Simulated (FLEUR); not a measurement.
# Does KCrF3 carry moments in FLEUR?, part 3 of 3

Wanted: the moments of KCrF3 and the energy gained by spin polarisation.

FLEUR MaX-R8.1; PBE with U = 4.4 eV, J = 0.9 eV on Cr d; all-electron FLAPW, Dirac cores, scalar-relativistic bands.

So far. Step 3 (Order 2, typed as no spin polarisation): It lies 4078 meV a seeded atom over the first start. Step 4 (A faulty input): Non-collinear spins need jspins = 2.

## 6. Spin–orbit coupling, moments along [001]

Level of this step: PBE with U = 4.4 eV, J = 0.9 eV on Cr d; all-electron FLAPW, Dirac cores, scalar-relativistic bands with spin-orbit coupling (FLEUR).

Spin–orbit coupling ties the spins to the lattice and lets orbital moments form.

A new self-consistent run of the start ferro +, with the moments along z.

The input, inp.xml:

```
<?xml version="1.0" encoding="UTF-8" standalone="no"?>
<fleurInput fleurInputVersion="0.39">
   <comment>
      KCrF3
   </comment>
   <calculationSetup>
      <cutoffs Kmax="4.4" Gmax="13.2" GmaxXC="13.2" numbands="144"/>
      <scfLoop itmax="130" minDistance="0.0001" maxIterBroyd="15" imix="Anderson" alpha="0.05" precondParam="0.0" spinf="2.0" sdNocoIR="T"/>
      <coreElectrons ctail="T" frcor="F" kcrel="0" coretail_lmax="0"/>
      <xcFunctional name="pbe" relativisticCorrections="F"/>
      <magnetism jspins="2"/>
      <soc l_soc="T" theta="0.0" phi="0.0" spav="F"/>
      <expertModes spex="0" secvar="F"/>
      <geometryOptimization l_f="F" forcealpha="1.0" forcemix="BFGS" epsdisp="0.00001" epsforce="0.00001"/>
      <ldaU l_linMix="F" mixParam="0.05" spinf="1.0"/>
   </calculationSetup>
   <cell>
      <bzIntegration valenceElectrons="44.0" mode="hist" fermiSmearingEnergy="0.00183747">
         <kPointListSelection listName="default-1"/>
         <xi:include xmlns:xi="http://www.w3.org/2001/XInclude" href="kpts.xml"> </xi:include>
      </bzIntegration>
      <xi:include xmlns:xi="http://www.w3.org/2001/XInclude" href="sym.xml"> </xi:include>
      <bulkLattice scale="1.0">
         <bravaisMatrix>
            <row-1>    7.7358017609238052     0.0000000000000000     0.0000000000000000</row-1>
            <row-2>    0.0000000000000000     7.7358017609238052     0.0000000000000000</row-2>
            <row-3>    0.0000000000000000     0.0000000000000000     8.6939439287013691</row-3>
         </bravaisMatrix>
      </bulkLattice>
   </cell>
   <atomSpecies>
      <species name="Potassium (K)" element="K" atomicNumber="19">
         <mtSphere radius="2.8" gridPoints="925" logIncrement="0.013"/>
         <atomicCutoffs lmax="10" lnonsphr="8"/>
         <electronConfig flipSpins="F">
            <coreConfig>(1s1/2) (2s1/2) (2p1/2) (2p3/2)</coreConfig>
            <valenceConfig>(3s1/2) (3p1/2) (3p3/2) (4s1/2)</valenceConfig>
            <stateOccupation state="(4s1/2)" spinUp="0.500000" spinDown="0.500000"/>
         </electronConfig>
         <energyParameters s="4" p="4" d="3" f="4"/>
         <lo type="SCLO" l="0" n="3" eDeriv="0"/>
         <lo type="SCLO" l="1" n="3" eDeriv="0"/>
      </species>
      <species name="Chromium (3.000" element="Cr" atomicNumber="24">
         <mtSphere radius="2.41" gridPoints="797" logIncrement="0.015"/>
         <atomicCutoffs lmax="10" lnonsphr="8"/>
         <electronConfig flipSpins="F">
            <coreConfig>(1s1/2) (2s1/2) (2p1/2) (2p3/2)</coreConfig>
            <valenceConfig>(3s1/2) (3p1/2) (3p3/2) (4s1/2) (3d3/2) (3d5/2)</valenceConfig>
            <stateOccupation state="(4s1/2)" spinUp="0.5" spinDown="0.5"/>
            <stateOccupation state="(3d3/2)" spinUp="1.0" spinDown="1.0"/>
            <stateOccupation state="(3d5/2)" spinUp="3.0" spinDown="0.0"/>
         </electronConfig>
         <energyParameters s="4" p="4" d="3" f="4"/>
         <ldaU l="2" U="4.4" J="0.9" l_amf="F"/>
         <lo type="SCLO" l="0" n="3" eDeriv="0"/>
         <lo type="SCLO" l="1" n="3" eDeriv="0"/>
      </species>
      <species name="Fluorine (F)" element="F" atomicNumber="9">
         <mtSphere radius="1.36" gridPoints="451" logIncrement="0.024"/>
         <atomicCutoffs lmax="6" lnonsphr="4"/>
         <electronConfig flipSpins="F">
            <coreConfig>(1s1/2)</coreConfig>
            <valenceConfig>(2s1/2) (2p1/2) (2p3/2)</valenceConfig>
            <stateOccupation state="(2p1/2)" spinUp="0.833333" spinDown="0.833333"/>
            <stateOccupation state="(2p3/2)" spinUp="1.666667" spinDown="1.666667"/>
         </electronConfig>
         <energyParameters s="2" p="2" d="3" f="4"/>
      </species>
   </atomSpecies>
   <atomGroups>
      <atomGroup species="Potassium (K)">
         <relPos label="                   1">1.000/2.000 1.000/2.000 1.000/2.000</relPos>
         <force calculate="T" relaxXYZ="TTT"/>
      </atomGroup>
      <atomGroup species="Chromium (3.000">
         <relPos label="                   2">.0000000000 .0000000000 .0000000000</relPos>
         <force calculate="T" relaxXYZ="TTT"/>
      </atomGroup>
      <atomGroup species="Fluorine (F)">
         <relPos label="                   3">.0000000000 .0000000000 1.000/2.000</relPos>
         <force calculate="T" relaxXYZ="TTT"/>
      </atomGroup>
      <atomGroup species="Fluorine (F)">
         <relPos label="                   4">.0000000000 1.000/2.000 .0000000000</relPos>
         <relPos label="                   5">1.000/2.000 .0000000000 .0000000000</relPos>
         <force calculate="T" relaxXYZ="TTT"/>
      </atomGroup>
   </atomGroups>
   <output dos="F" band="F" slice="F">
      <bandDOS minEnergy="-.5*Htr" maxEnergy="0.5*Htr" sigma="0.015" storeEVData="T"/>
      <plotting iplot="0" polar="F">
         <plot TwoD="T" vec1="  1.0  0.0  0.0" vec2="  0.0  1.0  0.0" vec3="  0.0  0.0  1.0" zero="  0.0  0.0  0.0" file="plot"/>
      </plotting>
      <moessbauerParams electricFieldGradient="F" isomerShift="F" coreHyperfine="F" valenceHyperfine="F"/>
   </output>
</fleurInput>
```

The input, crystal.txt:

```
KCrF3
&input film=F cartesian=F /
4.09361000000  0.00000000000  0.00000000000
0.00000000000  4.09361000000  0.00000000000
0.00000000000  0.00000000000  4.60063700000
1.8897261246
1.0 1.0 1.0

5
19 0.50000000000  0.50000000000  0.50000000000
24 0.00000000000  0.00000000000  0.00000000000 : 3.000
9 0.00000000000  0.00000000000  0.50000000000
9 0.00000000000  0.50000000000  0.00000000000
9 0.50000000000  0.00000000000  0.00000000000

&soc 0.0000000 0.0000000 /
&kpt div1=6 div2=6 div3=6 gamma=T /
```

Started as:

```console
OMP_NUM_THREADS=1 inpgen -f crystal.txt > inpgen.log  # inp.xml is then edited as shown
OMP_NUM_THREADS=1 mpirun -n 4 fleur_MPI > fleur.log
```

The log of the run:

```text
[banner, memory and clock lines left out]
Welcome to FLEUR        (www.flapw.de)
      MaX-Release 8.1          (www.max-centre.eu)

 ========== k-point set info ==========
 Selected k-point list: default-1
 k-point list type: mesh
 6 x 6 x 6
 Number of k points: 44

 [... set-up left out ...]
 no density matrix found ... skipping LDA+U
 Complex matrix made real
 Complex matrix made real
 Reset of history
 Iteration:     1   Distance:      17.95507043 me/bohr^3
 Iteration:     2   Distance:      15.97913735 me/bohr^3
 Iteration:     3   Distance:      13.69401375 me/bohr^3
 Iteration:     4   Distance:      12.86712639 me/bohr^3
 Iteration:     5   Distance:       6.89052681 me/bohr^3
 Iteration:     6   Distance:       4.50535800 me/bohr^3
 Iteration:     7   Distance:       4.34145045 me/bohr^3
 Iteration:     8   Distance:       1.16754296 me/bohr^3
 Iteration:     9   Distance:       1.27225332 me/bohr^3
 Iteration:    10   Distance:       0.54996717 me/bohr^3
 Iteration:    11   Distance:       0.31785405 me/bohr^3
 Iteration:    12   Distance:       0.17802585 me/bohr^3
 Iteration:    13   Distance:       0.14872472 me/bohr^3
 Iteration:    14   Distance:       0.05855570 me/bohr^3
[... lines left out ...]
 Iteration:    21   Distance:       0.00457726 me/bohr^3
 Iteration:    22   Distance:       0.00369841 me/bohr^3
 Iteration:    23   Distance:       0.00085617 me/bohr^3
 Iteration:    24   Distance:       0.00091401 me/bohr^3
 Iteration:    25   Distance:       0.00033475 me/bohr^3
 Iteration:    26   Distance:       0.00010138 me/bohr^3
 Iteration:    27   Distance:       0.00006698 me/bohr^3

 ********************************************************************
 Run finished successfully
 Stop message:
   all done
 ********************************************************************

--- out.xml (last complete iteration) ---
<iteration numberForCurrentRun="   27" overallNumber="   27">
         [... left out ...]
         <bandgap value="0.9015714616" units="eV"/>
         <sumValenceSingleParticleEnergies value="-18.4366639069" units="Htr"/>
         <FermiEnergy value="0.2606555268" units="Htr"/>
         [... left out ...]
         <magneticMomentsInMTSpheres units="muBohr">
            <globalMagMoment atomType="1" vec="0.00000   0.00000   0.00127"/>
            <globalMagMoment atomType="2" vec="0.00000   0.00000   3.71879"/>
            <globalMagMoment atomType="3" vec="0.00000   0.00000   0.03691"/>
            <globalMagMoment atomType="4" vec="0.00000   0.00000   0.01663"/>
         </magneticMomentsInMTSpheres>
         <orbitalMomentsInMTSpheres units="muBohr">
            <globalMagMoment atomType="1" vec="0.00000   0.00000   0.00001"/>
            <globalMagMoment atomType="2" vec="0.00000   0.00000  -0.06565"/>
            <globalMagMoment atomType="3" vec="0.00000   0.00000   0.00008"/>
            <globalMagMoment atomType="4" vec="0.00000   0.00000   0.00105"/>
         </orbitalMomentsInMTSpheres>
         [... left out ...]
         <totalEnergy value="    -1952.7949359563" units="Htr">
            <sumOfEigenvalues value="    -1105.1899479661">
               <coreElectrons value="-1086.7532840592"/>
               <valenceElectrons value="-18.4366639069"/>
            </sumOfEigenvalues>
         [... left out ...]
            <freeEnergy value="-1952.7949359563"/>
            <extrapolationTo0K value="-1952.7949359563"/>
         </totalEnergy>
         [... left out ...]
         <ldaUDensityMatrixConvergence>
            <distance spin="1" distance="0.000012"/>
            <distance spin="2" distance="0.000001"/>
         </ldaUDensityMatrixConvergence>
         <densityConvergence units="me/bohr^3">
            <chargeDensity spin="1" distance="0.0000530675"/>
            <chargeDensity spin="2" distance="0.0000357913"/>
            <overallChargeDensity distance="0.0000608882"/>
            <spinDensity distance="0.0000669848"/>
         </densityConvergence>
      </iteration>
```

Elapsed: 9.9 min, on 4 MPI ranks of Arm Neoverse V2, shared host; peak memory 0.72 GiB.

Spin moment in the muffin-tin sphere by atom:

```
atom  spin moment in the muffin-tin sphere (μB)
  K1                                       0.00
 Cr2                                       3.72
  F3                                       0.04
  F4                                       0.02
  F5                                       0.02
```

This step gave:

```
free energy                                                       : -53138.2573 eV
program's band gap on this mesh (in a metal only a level spacing) : 0.9016 eV
magnetization                                                     : 4.000 μB
final state                                                       : ferromagnetic
orbital moment along the spin                                     : -0.06565 μB
```

Orbital moment in the sphere, along the spin axis by atom:

```
atom  orbital moment in the sphere, along the spin axis (μB)
  K1                                                  0.0000
 Cr2                                                 -0.0657
  F3                                                  0.0001
  F4                                                  0.0010
  F5                                                  0.0010
```

## 7. Outcome

```
lower run                                                                   : with moments
largest site spin moment                                                    : 3.72 μB
spinless run over the lowest (under a U no clean measure of the moments)    : 4078 meV a seeded atom
orbital moment on the atom of largest spin, along its spin (spin–orbit run) : -0.0657 μB
```

The crystal holds moments, up to 3.72 μB, and the spinless run lies 4078 meV a seeded atom higher. Under a U a spinless run can be left with part-filled orbitals, which the U penalises, or fall into a low-spin state, so its energy is no clean measure of what the moments gain. The orbital moment is antiparallel to the spin. No antiferromagnetic order was tried, so the session says nothing on how the moments order.

[Logs and program files are shortened in this print: banners, set-up blocks, solver, clock and traceback lines can be left out without a mark of their own.]

[Logs are printed without paths, hosts, clocks, repeated set-up lines and the standing remarks that a program may print on its own settings, such as how far it seeks lower states.]

[Hosts, paths, dates, database ids (printed as entryN), source tags and the programs' standing remarks are cut or masked in the printed files.]

[Where a cell is said to come from a database of computed structures, the database is the Materials Project.]
